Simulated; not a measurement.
# Bands, cutoff and cost in G0W0 for Mg2Ge (Fm-3m), part 2 of 2

Aim: see how the G0W0 gap of Mg2Ge (Fm-3m) on PBE moves with empty bands and screening cutoff, and what each rung costs.

G0W0 on PBE, plane waves, PAW; PAW set soft_1. Known limits of the many-body steps: not at the basis limit; mesh may overstate the screening; no spin-orbit coupling; coarse k mesh.

So far. Step 4 (416 empty bands, screening to 200 eV): Against the run with 4×4×4 mesh, 193 empty bands, screening to 120 eV, PAW set soft_1 files, the gap moves by +0.06 eV.

The database entry behind the starting cell differs from later determinations by our own check (0.1 to 0.3 % short, probably kX units), so it need not match the best structure at ambient conditions.

## 5. Changing the frequency model: 4×4×4 mesh, 193 empty bands, screening to 120 eV, plasmon pole, PAW set soft_1 files

A plasmon pole stands in for the full frequency dependence of the screening; this run shows what that costs in accuracy. Bands and cutoff differ from the step before, so it is read against an earlier run that matches them.

Contents of input.yaml:

```yaml
crystal:
  lattice:
    - [0.0, 3.189, 3.189]
    - [3.189, 0.0, 3.189]
    - [3.189, 3.189, 0.0]
  atoms:
    - { symbol: Mg, position: [0.25, 0.25, 0.25] }
    - { symbol: Mg, position: [0.75, 0.75, 0.75] }
    - { symbol: Ge, position: [0.0, 0.0, 0.0] }
kpoints:
  mp_grid: { grid: [4, 4, 4] }
hamiltonian:
  xc: pbe
  pseudopotentials: { kind: paw, paw: { folder: soft_1 } }
scf:
  occupations: { method: fixed }
gw:
  n_empty_bands: 193
  ecut_chi: 120
  qp_bands: [v2, c2]
  qp_kpoints: band_edges
  screening: { model: godby_needs }
```

Started as:

```
$ dft run input.yaml --threads 24 --pin off --max-ram 82944MiB --backend cuda --events-out ev --progress --plain --runs-dir out --devices 1 --max-vram 78GiB
```

Numbers of over 12 decimals in the logs are rounded to 6 here.

Log:

```text
GPUs: using 1 of 1 available (devices: 1).
[...]
GPU FFT provider: cuFFT
GPU libraries: cuBLAS 13.8.1, cuFFT 12.4.0, cuSOLVER 12.3.2
[...]
Crystal: 3 atoms, lattice volume = 64.862 Å³
Basis set: ecut = 420 eV, 1243 PW (Γ)
Bands: 21, of which v1, the nominal top of the filled ones, is band 17 counted from 1 (16 counted from 0)
Symmetry: 48 space group operations
[...]
k-points: 8 of 64
[...]
1    19     10.1600    -5.7729    -4.2569    -9.9193  0.7745    10.0497    10.0497  root
[...]
6    16      4.9103   -13.1297     1.5593   -10.9302  0.7576     4.2651     4.2702  root
     6    17      4.9103   -13.1297     1.5593   -10.9302  0.7576     4.2651     4.2702  root
     6    18      7.0431    -5.0799    -3.5150    -8.3769  0.7853     6.8255     6.8251  root
     6    19      7.4510    -6.6920    -3.6257   -10.2158  0.7786     7.3492     7.3491  root
[key lines of the parts left out:]
SCF converged after 7 iterations
Free energy (F): -8143.237907 eV
Fermi energy:    6.936928 eV
```

Wall time 3.2 s (1 × NVIDIA GB200 (shared by 2 runs) with 24 threads of Arm Neoverse V2, shared host); peak memory 1.2 GiB.

Numbers from this step:

```
bands summed                                 : 210
plasmon-pole fit frequency                   : 26.88 eV
RPA ε∞ on this mesh (eigenvalues)            : 37.80, 37.80, 37.80
plane waves in the screening matrix          : 181
G0W0 gap on the mesh                         : 0.4302 eV
k of the valence top                         : 0, 0, 0
k of the conduction bottom                   : 0, -0.5, -0.5
starting gap on the mesh                     : 0.1062 eV
least direct G0W0 gap on the computed points : 1.698 eV
```

Against the run with 4×4×4 mesh, 193 empty bands, screening to 120 eV, PAW set soft_1 files, the gap moves by −0.03 eV.

## 6. Changing the files: 4×4×4 mesh, 193 empty bands, screening to 120 eV, hard PAW files

Other atomic data (hard PAW) test the pseudisation: the cutoff goes from 420 to 820 eV, with the same valence electrons.

This step: G0W0 on PBE, plane waves, PAW.

input.yaml, the sections that differ from step 5:

```yaml
hamiltonian:
  xc: pbe
  pseudopotentials: { kind: paw, source: dft }
gw:
  n_empty_bands: 193
  ecut_chi: 120
  qp_bands: [v2, c2]
  qp_kpoints: band_edges
  screening: { model: contour_deformation }
# crystal, kpoints, scf: as in step 5
```

Log:

```text
GPUs: using 1 of 1 available (devices: 1).
[...]
GPU FFT provider: cuFFT
GPU libraries: cuBLAS 13.8.1, cuFFT 12.4.0, cuSOLVER 12.3.2
[...]
Crystal: 3 atoms, lattice volume = 64.862 Å³
Basis set: ecut = 820 eV, 3479 PW (Γ)
Bands: 21, of which v1, the nominal top of the filled ones, is band 17 counted from 1 (16 counted from 0)
Symmetry: 48 space group operations
[...]
k-points: 8 of 64
[...]
1    19     10.6497    -5.8021    -4.2171    -9.9645  0.7468    10.5950    10.5949  root
[...]
6    16      5.4011   -13.1239     1.6487   -10.9310  0.7304     4.8499     4.8569  root
     6    17      5.4011   -13.1239     1.6487   -10.9310  0.7304     4.8499     4.8569  root
     6    18      7.5337    -5.0888    -3.4506    -8.3906  0.7673     7.3849     7.3851  root
     6    19      7.9402    -6.6849    -3.5626   -10.2086  0.7624     7.9014     7.9014  root
[key lines of the parts left out:]
SCF converged after 7 iterations
Free energy (F): -8147.512325 eV
Fermi energy:    7.428210 eV
```

Run time: 3.1 s. Hardware: 1 × NVIDIA GB200 (shared by 2 runs) with 24 threads; peak memory 1.2 GiB; 8 s of CPU time.

Numbers from this step:

* bands summed: 210
* RPA ε∞ on this mesh (eigenvalues): 37.86, 37.86, 37.86
* plane waves in the screening matrix: 181
* G0W0 gap on the mesh: 0.4593 eV
* k of the valence top: 0, 0, 0
* k of the conduction bottom: 0, -0.5, -0.5
* starting gap on the mesh: 0.1055 eV
* least direct G0W0 gap on the computed points: 1.669 eV

Against the run with 4×4×4 mesh, 193 empty bands, screening to 120 eV, PAW set soft_1 files, the gap moves by +0.003 eV.

## 7. The runs together

Times are wall times on 1 × NVIDIA GB200 (shared by 2 runs) with 24 threads of Arm Neoverse V2, shared host, good to a factor of about two.

| mesh | files | frequency | bands summed | cutoff (eV) | start (eV) | G0W0 (eV) | time | host memory (GiB) |
| --- | --- | --- | --- | --- | --- | --- | --- | --- |
| 4×4×4 | PAW set soft_1 | contour deformation | 85 | 60 | 0.106 | 0.289 | 2.4 s | 1.2 |
| 4×4×4 | PAW set soft_1 | contour deformation | 210 | 120 | 0.106 | 0.456 | 2.6 s | 1.2 |
| 4×4×4 | PAW set soft_1 | contour deformation | 433 | 200 | 0.106 | 0.519 | 3.9 s | 1.5 |
| 4×4×4 | PAW set soft_1 | plasmon pole | 210 | 120 | 0.106 | 0.430 | 3.2 s | 1.2 |
| 4×4×4 | hard PAW | contour deformation | 210 | 120 | 0.106 | 0.459 | 3.1 s | 1.2 |

How the two edges are built up, in eV (the quasiparticle level is the starting level plus Σx plus Σc less Vxc):

| run | edge | start | Σx | Σc | Vxc | Z | QP |
| --- | --- | --- | --- | --- | --- | --- | --- |
| 85 bands | valence top | 6.94 | -13.12 | 1.09 | -11.80 | 0.75 | 6.71 |
| 85 bands | conduction bottom | 7.04 | -5.08 | -3.34 | -8.38 | 0.77 | 7.00 |
| 210 bands | valence top | 6.94 | -13.12 | 0.81 | -11.80 | 0.75 | 6.44 |
| 210 bands | conduction bottom | 7.04 | -5.08 | -3.45 | -8.38 | 0.77 | 6.89 |
| 433 bands | valence top | 6.94 | -13.12 | 0.71 | -11.80 | 0.75 | 6.34 |
| 433 bands | conduction bottom | 7.04 | -5.08 | -3.48 | -8.38 | 0.77 | 6.86 |

## 8. Outcome

| Item | Value |
| --- | --- |
| 85 bands, 60 eV | 0.289 eV |
| 210 bands, 120 eV | 0.456 eV |
| 433 bands, 200 eV | 0.519 eV |
| estimated limit in bands and cutoff | 0.58 eV |
| mesh and start | 4×4×4, PBE |

What this shows: A line in one over the bands through the two highest rungs gives 0.58 eV, +0.06 eV from the top rung; the pair below gives 0.57 eV, in fair agreement. The rungs stand 0.29 eV (85 bands), 0.12 eV (210 bands) and 0.06 eV (433 bands) from it. From 85 to 433 bands the gap moves by +0.23 eV. Σc changes by −0.37 eV at the valence top and −0.14 eV at the conduction bottom, so the valence edge carries most of the change. The plasmon-pole model gives −0.03 eV against contour deformation, 7 % of the correction (the least direct gap moves by +0.03 eV), and saved no time in this program. Hard PAW files move the gap by +0.003 eV at equal bands and cutoff, −0.001 eV of it in the start. The cheapest rung within 0.1 eV of this estimate is that with 433 bands (3.9 s). The 4×4×4 mesh is coarse for this cell (its supercell is 18 Å along the shortest edge). The RPA ε∞ on it, from the PBE start, is 37.81; such meshes misread the long-range screening, most where the gap is narrow. The RPA ε∞ on this mesh reaches over 25; with a narrow direct gap a coarse mesh can overstate it, and the correction is then too small. The many-body steps are scalar-relativistic: spin-orbit coupling is not in them.

[Paths, hosts, dates, memory and timing lines, banners, echoed tables and standing remarks are left out of the program output.]

[Logs are printed without paths, hosts, clocks, repeated set-up lines and the standing remarks that a program may print on its own settings, such as how far it seeks lower states.]

[Runs of the session that timed out or met a known fault of the program may be left out.]

[Cells called generated may have been cut or substituted from an entry of the Crystallography Open Database or the Materials Project.]

[Hosts, paths, dates, database ids (printed as entryN), source tags and the programs' standing remarks are cut or masked in the printed files.]
